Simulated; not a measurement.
Planning a run of the program on BaZrS3 (Pnma). The input:

```yaml
crystal:
  lattice:
    - [7.0463, 0.0, 0.0]
    - [0.0, 9.9753, 0.0]
    - [0.0, 0.0, 7.0625]
  atoms:
    - { symbol: Ba, position: [0.0463411111, 0.25, 0.0081900975] }
    - { symbol: Ba, position: [0.4536588889, 0.75, 0.5081900975] }
    - { symbol: Ba, position: [0.5463411111, 0.25, 0.4918099025] }
    - { symbol: Ba, position: [0.9536588889, 0.75, 0.9918099025] }
    - { symbol: Zr, position: [0.0, 0.0, 0.5] }
    - { symbol: Zr, position: [0.5, 0.0, 0.0] }
    - { symbol: Zr, position: [0.5, 0.5, 0.0] }
    - { symbol: Zr, position: [0.0, 0.5, 0.5] }
    - { symbol: S, position: [0.9943131868, 0.25, 0.5668202799] }
    - { symbol: S, position: [0.5056868132, 0.75, 0.0668202799] }
    - { symbol: S, position: [0.4943131868, 0.25, 0.9331797201] }
    - { symbol: S, position: [0.0056868132, 0.75, 0.4331797201] }
    - { symbol: S, position: [0.2103260493, 0.9653440677, 0.7886856955] }
    - { symbol: S, position: [0.2896739507, 0.0346559323, 0.2886856955] }
    - { symbol: S, position: [0.7103260493, 0.5346559323, 0.7113143045] }
    - { symbol: S, position: [0.7896739507, 0.4653440677, 0.2113143045] }
    - { symbol: S, position: [0.7896739507, 0.0346559323, 0.2113143045] }
    - { symbol: S, position: [0.7103260493, 0.9653440677, 0.7113143045] }
    - { symbol: S, position: [0.2896739507, 0.4653440677, 0.2886856955] }
    - { symbol: S, position: [0.2103260493, 0.5346559323, 0.7886856955] }
kpoints:
  mp_grid: { grid: [2, 2, 2] }
  band_path:
    path:
      - [0.0, 0.0, 0.0]
      - [0.5, 0.0, 0.0]
      - [0.5, 0.5, 0.0]
      - [0.0, 0.5, 0.0]
      - [0.0, 0.0, 0.5]
      - [0.5, 0.0, 0.5]
      - [0.5, 0.5, 0.5]
      - [0.0, 0.5, 0.5]
    npoints: 1
hamiltonian:
  xc: hse06
scf:
  occupations: { method: fixed }
  n_extra_bands: 20
magnetization:
  noncollinear: true
  spin_orbit: true
output:
  eigenvalues: true
```

```sh
dft run input.yaml --threads 3 --pin off --max-ram 92160MiB --backend cuda --events-out ev --progress --plain --runs-dir out --devices 1 --max-vram 13GiB
```

How long will it take on 1 × NVIDIA H100 80GB HBM3 (shared by 6 runs) with 3 threads of AMD EPYC 7R13 (Zen 3), shared host, and how much memory?

It took 5.4 min; on shared hardware allow 2.7 min to 11 min. Peak host memory was 4.4 GiB. The sizes that set the cost: 9753 plane waves a state, 8 irreducible k points and 21 SCF cycles.

Exact exchange couples every pair of k points and filled bands, so it costs far more than a semilocal run.

[Paths, hosts, dates, memory and timing lines, banners, echoed tables and standing remarks are left out of the program output.]

[Logs are printed without paths, hosts, clocks, repeated set-up lines and the standing remarks that a program may print on its own settings, such as how far it seeks lower states.]

[Runs of the session that timed out or met a known fault of the program may be left out.]

[Cells called generated may have been cut or substituted from an entry of the Crystallography Open Database or the Materials Project.]

[Hosts, paths, dates, database ids (printed as entryN), source tags and the programs' standing remarks are cut or masked in the printed files.]
